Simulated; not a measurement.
# BiTeI (P3m1): band gap by G0W0 on HSE06

Wanted: the fundamental gap of BiTeI (P3m1) with a many-body correction, and what it costs.

Method: HSE06, then G0W0 on it, plane waves, PAW.

**The experiments to reproduce.**

- Gap 0.38 eV: onset of interband transitions in optical conductivity (n-type crystal, Fermi level in conduction band); infrared reflectance, Kramers-Kronig; bulk crystal (single crystal, n-type about 5e19 cm-3) (“Temperature dependent infrared spectroscopy of the Rashba spin-splitting semiconductor BiTeI”, 2012, arxiv:1209.1656).

Most raw output is cut from this account.

In doubt: masses and optical values from hybrid runs of this build are listed as unsure (step 3), which bears on the screening that GW takes from such a start.

### Step 1. Starting point

The structure is trigonal, space group P3m1 (No. 156). Conventional cell: a = 4.339 Å, b = 4.339 Å, c = 6.854 Å, α = 90.00°, β = 90.00°, γ = 120.00°. Nearest to Bi lie 3 Te at 3.02 Å and 3 I at 3.25 Å. Nearest to Te lie 3 Bi at 3.02 Å. Nearest to I lie 3 Bi at 3.25 Å. Farther neighbours and most contacts between anions are not listed.

Geometry: measured lattice cell, ions relaxed with LDA; the structure entry is the Materials Project's. The runs that relaxed it are not among those shown. Spin-orbit coupling is left out unless a step names it.

### Step 2. HSE06 levels on the mesh and at the corners of the zone

The screened hybrid is the usual rung above semilocal functionals: a quarter of exact exchange, cut off beyond a few ångström.

This step: DFT, HSE06, plane waves, PAW; PAW set soft_1.

input.yaml reads:

```yaml
crystal:
  lattice:
    - [4.3391, 0.0, 0.0]
    - [-2.16955, 3.757771, 0.0]
    - [0.0, 0.0, 6.854]
  atoms:
    - { symbol: Bi, position: [0.0, 0.0, 0.921036962] }
    - { symbol: Te, position: [0.6666666667, 0.3333333333, 0.6749445751] }
    - { symbol: I, position: [0.3333333333, 0.6666666667, 0.2233184529] }
kpoints:
  mp_grid: { grid: [6, 6, 2] }
  band_path:
    path:
      - [0.0, 0.0, 0.0]
      - [0.49999999, 1.0e-08, 0.0]
      - [0.33333333, 0.33333335, 0.0]
      - [0.0, 0.0, 0.5]
      - [0.49999999, 1.0e-08, 0.5]
      - [0.33333333, 0.33333335, 0.5]
      - [0.033333333, 0.033333335, 0.5]
    npoints: 1
hamiltonian:
  xc: hse06
  pseudopotentials: { kind: paw, paw: { folder: soft_1 } }
scf:
  occupations: { method: fixed }
  n_extra_bands: 5
output:
  eigenvalues: true
  write_density: true
  write_potential: true
  elf: true
  volumetric_format: npy
```

Launch:

```console
$ dft run input.yaml --threads 3 --pin off --max-ram 92160MiB --backend cuda --events-out ev --progress --plain --runs-dir out --devices 1 --max-vram 13GiB
```

It took 22 s on 1 × NVIDIA H100 80GB HBM3 (shared by 6 runs) with 3 threads of AMD EPYC 7R13 (Zen 3), shared host; peak memory 1.4 GiB; 23 s of CPU time.

This step gave:

```yaml
gap: 1.649 eV
valence_top_at: k = (0.033, 0.033, 0.500)
conduction_bottom_at: A
least_direct_gap: 1.660 eV
exact_exchange_fraction: 0.25
```

The gap is indirect, with the least direct gap 0.010 eV higher.

Valence density in the ac plane at fractional y = 0.000, with atoms of Bi within 0.2 Å of it. It is the smooth field of the valence electrons, not physical close to the nuclei.

Ten steps, logarithmic in the rise over the least value, from '0' (0.0 e/Å³) to '9' (8.1 e/Å³), each cell a mean:
```
99742111113589
99752111123689
98742111123579
77532222223467
54322222222345
22222222222222
11112233222111
00112223221110
00011222211100
00001112111000
00000111100000
00000001000000
00000011100000
00000111110000
00001122211000
00011223221000
00012233321100
00112233321110
11112222221111
33221222221223
55422111112345
87532111112467
```
Columns run along a (4.3 Å), rows up along c (6.9 Å). Atoms in or near the plane, at fractional coordinates: Bi at (0.00, 0.92).

Electrostatic potential energy in the ac plane at fractional y = 0.000, with atoms of Bi within 0.2 Å of it. With pseudopotentials it is smooth inside the atoms' cores, unlike the true potential.

Ten even steps from '0' (-44 eV) to '9' (13 eV), each cell a mean:
```
00158999997400
00158999997300
00268999997410
12478999998631
45789999999865
88899988999988
99999988899999
99999988899999
99999999999999
99999999999999
99999999999999
99999999999999
99999999999999
99999999999999
99999999999999
99999999999999
99999988999999
99999998999999
99999999999999
88899999999988
45789999999864
01478999998631
```
Columns run along a (4.3 Å; values clipped at the 3rd and 97th percentile), rows up along c (6.9 Å). Atoms in or near the plane, at fractional coordinates: Bi at (0.00, 0.92).

### Step 3. The quasiparticle correction

G0W0 replaces the xc potential by the self-energy, built once from these orbitals. Only a window of levels is corrected, while the sums run over the empty bands that the input names. This step takes PAW set soft_1 files.

This step: G0W0 on HSE06, plane waves, PAW; PAW set soft_1.

input.yaml, the sections that differ from step 2:

```yaml
kpoints:
  mp_grid: { grid: [6, 6, 2] }
scf:
  occupations: { method: fixed }
gw:
  n_empty_bands: 333
  ecut_chi: 120
  qp_bands: [v2, c2]
  qp_kpoints: band_edges
  screening: { model: contour_deformation }
# crystal, hamiltonian: as in step 2
# output: removed
```

Run time: 53 s. Hardware: 1 × NVIDIA H100 80GB HBM3 (shared by 6 runs) with 3 threads; peak memory 1.9 GiB.

This step gave:

```yaml
bands_summed: 357
rpa_eps_infinity_on_this_mesh_eigenvalues: 6.920, 9.975, 9.975
plane_waves_in_the_screening_matrix: 313
q_points_in_the_mesh: 72
g0w0_gap_on_the_mesh: 1.829 eV
k_of_the_valence_top: 0, 0, -0.5
k_of_the_conduction_bottom: 0, 0, -0.5
starting_gap_on_the_mesh: 1.660 eV
z_at_the_valence_top: 0.7816
z_at_the_conduction_bottom: 0.7982
least_direct_g0w0_gap_on_the_computed_points: 1.829 eV
```

The gap on the mesh goes from 1.66 eV to 1.83 eV, a correction of +0.17 eV. Between the two edge states, bare exchange in place of the xc potential would open the gap by 3.83 eV, and correlation takes back 3.67 eV.

Limits: finite bands, cutoff and mesh; no spin-orbit coupling; coarse k mesh. v1 is the top filled band, c1 the lowest empty one. The levels before and after the correction (eV, zero at the valence-band top of each column):

```tsv
	conduction bottom	valence top
HSE06	1.66	0.00
G0W0	1.83	0.00
```

```tsv
	level	occupation	energy (eV)
HSE06	(0 0 -0.5) v2	2	-0.847
HSE06	(0 0 -0.5) v1	2	0.000
HSE06	(0 0 -0.5) c1	0	1.660
HSE06	(0 0 -0.5) c2	0	2.285
G0W0	(0 0 -0.5) v2	2	-0.852
G0W0	(0 0 -0.5) v1	2	0.000
G0W0	(0 0 -0.5) c1	0	1.829
G0W0	(0 0 -0.5) c2	0	2.489
```

How the two edges are built up, in eV (the quasiparticle level is the starting level plus Σx plus Σc less Vxc):

```tsv
run	edge	start	Σx	Σc	Vxc	Z	QP
G0W0	valence top	7.03	-15.42	0.46	-14.75	0.78	6.83
G0W0	conduction bottom	8.69	-9.48	-3.20	-12.65	0.80	8.66
```

For a hybrid start, Vxc holds its share of exact exchange.

The mesh misses an edge: the HSE06 gap is 1.66 eV on it and 1.65 eV over the chosen points and its own mesh together. Taking the shift of +0.17 eV as rigid gives 1.82 eV for the zone.

### Step 4. What came out

| Property | Result |
| --- | --- |
| HSE06 gap | 1.65 eV, indirect (only 10 meV under the direct gap) |
| G0W0 gap on the mesh | 1.83 eV, from k = (0.000, 0.000, -0.500) to k = (0.000, 0.000, -0.500) |
| G0W0 gap over the zone (rigid shift) | 1.82 eV |
| GW settings | 6×6×2 mesh, 333 empty bands, screening to 120 eV, PAW set soft_1 files |
| known limits | not at the basis limit; no spin-orbit coupling; coarse k mesh |

**Reading.** The correction moves the gap on the mesh from 1.66 eV to 1.83 eV (+0.17 eV): the valence edge shifts by −0.20 eV and the conduction edge by −0.03 eV on the run's own scale. Z is 0.78 and 0.80 at the edges, as usual for well-defined quasiparticles. The GW step took 53 s, about 2.5 times the 22 s of the HSE06 step. Bands and cutoff are finite, so the gap is not at the basis limit. The miss can reach some tenths of an eV and take either sign; the mesh is an error of its own. Against experiment, by G0W0@HSE06: the gap of 1.82 eV lies +1.44 eV from the measured 0.38 eV (optical, 2012). An exciton line or allowed optical edge lies below the quasiparticle gap by the binding energy; a forbidden edge can push the onset above it. The calculation has static nuclei and no excitons; a measured gap holds zero-point and thermal motion, which mostly lowers it. A miss this large is more than these effects usually give: tightly bound excitons can cover part of it, absorption edges can read low, one-shot GW can overshoot, and the runs shown don't tell these apart. The 6×6×2 mesh is coarse for this cell (its supercell is 14 Å along the shortest edge). The RPA ε∞ on it, from the HSE06 start, is 6.92 and 9.98; such meshes misread the long-range screening, most where the gap is narrow. Where an edge is built on 6p states of lead, bismuth or thallium, scalar-relativistic gaps usually stand too wide, by a few tenths to over one eV. The many-body steps are scalar-relativistic: spin-orbit coupling is not in them.

[Paths, hosts, dates, memory and timing lines, banners, echoed tables and standing remarks are left out of the program output.]

[Logs are printed without paths, hosts, clocks, repeated set-up lines and the standing remarks that a program may print on its own settings, such as how far it seeks lower states.]

[Runs of the session that timed out or met a known fault of the program may be left out.]

[Cells called generated may have been cut or substituted from an entry of the Crystallography Open Database or the Materials Project.]

[Hosts, paths, dates, database ids (printed as entryN), source tags and the programs' standing remarks are cut or masked in the printed files.]
